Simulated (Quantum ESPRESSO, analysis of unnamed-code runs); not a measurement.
Entries from a set of simulations; values are calculated unless marked as measured.

**Migration in Li2S (Fm-3m): V_Li hop (2.8 Å), charge −1 (Quantum ESPRESSO)**

The cell holds 80 atoms: 53 Li and 27 S. Cell: a = 11.995 Å, b = 11.995 Å, c = 11.995 Å, α = 60.0°, β = 60.0°, γ = 60.0°. It derives from Li2S (space group Fm-3m). Nearest the centre at fractional (0.333, 0.333, 0.500): Li4 at 1.22 Å, S44 at 2.10 Å, S41 at 2.10 Å, Li35 at 2.99 Å, Li14 at 2.99 Å, Li17 at 2.99 Å, Li32 at 2.99 Å, Li31 at 3.16 Å. The cell carries charge −1.

| Property | Result |
| --- | --- |
| method | Quantum ESPRESSO plane-wave DFT, PBEsol, GBRV 1.5 PBEsol potentials; relaxation of all atoms of a defect supercell at fixed charge in a uniform background (and 1 further level or step) |
| program | Quantum ESPRESSO 7.5 |
| settings of one run | cutoff 544.228 eV, 165 bands, potential files S: s_pbesol_v1.4.uspp.F.UPF, Li: li_pbesol_v1.4.uspp.F.UPF, valence S: 6.0, Li: 3.0 e, potential kinds S: us, Li: us, k points zone centre |
| cost | 3 runs, 69 min in all on 4 MPI ranks of Arm Neoverse V1, shared host (the runs of this entry) |
| notes | The cell carries charge −1 in a uniform background. |
| barrier forward | 0.31 eV |
| barrier backward | 0.31 eV |
| end less start | 0.00 eV |
| hop length | 2.43 Å |
| band iterations, as the log counts them | 8 |

The top of the band lies 0.31 eV above the start and 0.31 eV above the end, which are alike in energy and neighbours. With an assumed prefactor of 1e13 per second it gives one hop a second along this one path at about 120 K; whether such hops link up through the crystal wasn't checked.

[Hosts, paths, dates, database ids (printed as entryN), source tags and the programs' standing remarks are cut or masked in the printed files.]
